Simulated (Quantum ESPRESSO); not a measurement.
**LaCo2P2: which magnetic order is lowest**

Does LaCo2P2 prefer parallel or opposed moments?

Main program and level: Quantum ESPRESSO 7.5; LDA; plane waves with GBRV 1.5 LDA potentials, no spin-orbit coupling.

Experimental background.

For LaCo2P2, tetragonal ThCr2Si2-type (polycrystalline, earlier study), “Co-existence of short- and long-range magnetic order in LaCo2P2” (2021, arxiv:2107.02560) quotes earlier work: moment (ordered moment per Co, perpendicular to [001]) 0.44 ± 0.03 μB [Literature value from an earlier neutron study; in-plane direction not resolved by powder …].

This is a report of a sequence of runs, with most program output left out.

### Step 1. The structure

It takes space group I4/mmm (No. 139, tetragonal). Conventional cell: a = 3.800 Å, b = 3.800 Å, c = 11.014 Å, α = 90.00°, β = 90.00°, γ = 90.00°. Nearest to La lie 8 P at 3.15 Å and 8 Co at 3.35 Å. Co has 4 P at 2.20 Å and 4 Co at 2.69 Å and 4 La at 3.35 Å nearest. Nearest to P lie 4 Co at 2.20 Å and 4 La at 3.15 Å. Farther neighbours are not listed.

Coordinates:

```cif
data_structure
_symmetry_space_group_name_H-M 'I4/mmm'
_symmetry_Int_Tables_number 139
_cell_length_a 3.8004
_cell_length_b 3.8004
_cell_length_c 11.0141
_cell_angle_alpha 90.000
_cell_angle_beta 90.000
_cell_angle_gamma 90.000
_cell_volume 159.08
loop_
_atom_site_label
_atom_site_type_symbol
_atom_site_symmetry_multiplicity
_atom_site_Wyckoff_symbol
_atom_site_fract_x
_atom_site_fract_y
_atom_site_fract_z
_atom_site_occupancy
La1 La 2 a 0.00000 0.00000 0.00000 1
Co1 Co 4 d 0.00000 0.50000 0.25000 1
P1 P 4 e 0.00000 0.00000 0.35035 1
```

The cell comes from Materials Project 2023-11-01, a database of computed structures, and need not be the stable phase.

### Step 2. Start 1: ferro ++

The signs are those of the starting moments on the seeded atoms, the atoms that are given a moment.

The input, pw.in:

```
&CONTROL
  calculation = 'scf'
  prefix = 'pwscf'
  outdir = './tmp'
  pseudo_dir = './pseudo'
  disk_io = 'nowf'
/
&SYSTEM
  ibrav = 0
  celldm(1) = 8
  nat = 5
  ntyp = 3
  ecutwfc = 40
  ecutrho = 280
  nbnd = 39
  occupations = 'smearing'
  smearing = 'fd'
  degauss = 0.00734986
  nspin = 2
  starting_magnetization(1) = 0
  starting_magnetization(2) = 0.1176
  starting_magnetization(3) = 0
/
&ELECTRONS
  conv_thr = 1d-08
  electron_maxstep = 150
  mixing_beta = 0.3
/
ATOMIC_SPECIES
La    138.9055 la_lda_v1.uspp.F.UPF
Co     58.9332 co_lda_v1.2.uspp.F.UPF
P      30.9738 p_lda_v1.5.uspp.F.UPF
CELL_PARAMETERS alat
  -0.4488546757941    0.4488546757941    1.3008520395518
   0.4488546757941   -0.4488546757941    1.3008520395518
   0.4488546757941    0.4488546757941   -1.3008520395518
ATOMIC_POSITIONS crystal
La      0.0000000000    0.0000000000    0.0000000000
Co      0.7500000000    0.2500000000    0.5000000000
Co      0.2500000000    0.7500000000    0.5000000000
P       0.3503490900    0.3503490900    0.0000000000
P       0.6496509100    0.6496509100    0.0000000000
K_POINTS automatic
14 14 14 0 0 0
```

The run is started by

```bash
$ OMP_NUM_THREADS=1 mpirun -n 4 pw.x -nk 4 -in pw.in > pw.out
```

It took 17 min on 4 MPI ranks of Intel Xeon at 2.70GHz, shared host; peak memory 1.6 GiB.

Spin moment in the atom's sphere by atom:

```csv
atom,spin moment in the atom's sphere (μB)
La1,0.009
Co2,0.336
Co3,0.336
P4,0.004
P5,0.004
```

Numbers from this step:

```
smearing term TS       : 0.1462 eV
magnetization          : 0.707 μB
absolute magnetization : 0.761 μB
final state            : ferromagnetic
```

### Step 3. Run 2 (antiferro +−)

pw.in: that of step 2 with these lines changed.

```diff
@@ -11,6 +11,6 @@
   nat = 5
-  ntyp = 3
+  ntyp = 4
   ecutwfc = 40
   ecutrho = 280
-  nbnd = 39
+  nbnd = 37
   occupations = 'smearing'
@@ -21,3 +21,4 @@
   starting_magnetization(2) = 0.1176
-  starting_magnetization(3) = 0
+  starting_magnetization(3) = -0.1176
+  starting_magnetization(4) = 0
 /
@@ -30,3 +31,4 @@
 La    138.9055 la_lda_v1.uspp.F.UPF
-Co     58.9332 co_lda_v1.2.uspp.F.UPF
+Co1    58.9332 co_lda_v1.2.uspp.F.UPF
+Co2    58.9332 co_lda_v1.2.uspp.F.UPF
 P      30.9738 p_lda_v1.5.uspp.F.UPF
@@ -38,4 +40,4 @@
 La      0.0000000000    0.0000000000    0.0000000000
-Co      0.7500000000    0.2500000000    0.5000000000
-Co      0.2500000000    0.7500000000    0.5000000000
+Co1     0.7500000000    0.2500000000    0.5000000000
+Co2     0.2500000000    0.7500000000    0.5000000000
 P       0.3503490900    0.3503490900    0.0000000000
```

It took 20 min on 4 MPI ranks; peak memory 1.5 GiB; 79 min of CPU time.

Spin moment in the atom's sphere by atom:

```csv
atom,spin moment in the atom's sphere (μB)
La1,0.0000
Co2,0.0008
Co3,0.0004
P4,0.0000
P5,0.0000
```

This step gave:

```
smearing term TS       : 0.1703 eV
magnetization          : 0 μB
absolute magnetization : 0 μB
final state            : non-magnetic
```

### Step 4. The states side by side

An order is kept where moments of 0.15 μB or more survive with the typed signs; meshes match where a doubled cell samples the same k points as the first cell.

Orders:

```csv
start,final state,typed order kept,energy over the lowest (meV a seeded atom),largest site moment (μB),net moment (μB a cell of the first run),mesh matched,CPU time (s)
ferro ++,ferromagnetic,yes,0,0.3356,0.7073,yes,4069
antiferro +-,non-magnetic,no,1.869,7.98e-4,0.001275,yes,4747
```

### Step 5. Outcome

```
lowest state found    : ferromagnetic (from ferro ++)
largest site moment   : 0.336 μB
state without moments : 1.87 meV a seeded atom higher
```

What this shows: At this level spin polarisation gains little. 1 start lost its moments. Only these 2 starts were compared; other wavevectors, canted and longer-period orders were not. A computed site moment is spin alone and hangs on the region that is counted: the program's spheres do not touch and miss the tail of the moment. Measured moments hold any orbital part as well, and belong to the order of the sample, which need not be the order of this run. Energies are free energies at an electronic temperature of 1160 K, which lowers moments and differences where the moments are itinerant.

Computed beside measured:

| quantity | measured | in the sphere |
| --- | --- | --- |
| moment (Co) (μB) | 0.44 | 0.34 (-23.7 %) |

Measured values from arxiv:2107.02560 (2021).

Verdict: The moment is off by -23.7 %. No cell relaxation is part of this session.

[Logs and program files are shortened in this print: banners, set-up blocks, solver, clock and traceback lines can be left out without a mark of their own.]

[Logs are printed without paths, hosts, clocks, repeated set-up lines and the standing remarks that a program may print on its own settings, such as how far it seeks lower states.]

[Hosts, paths, dates, database ids (printed as entryN), source tags and the programs' standing remarks are cut or masked in the printed files.]

[Where a cell is said to come from a database of computed structures, the database is the Materials Project.]
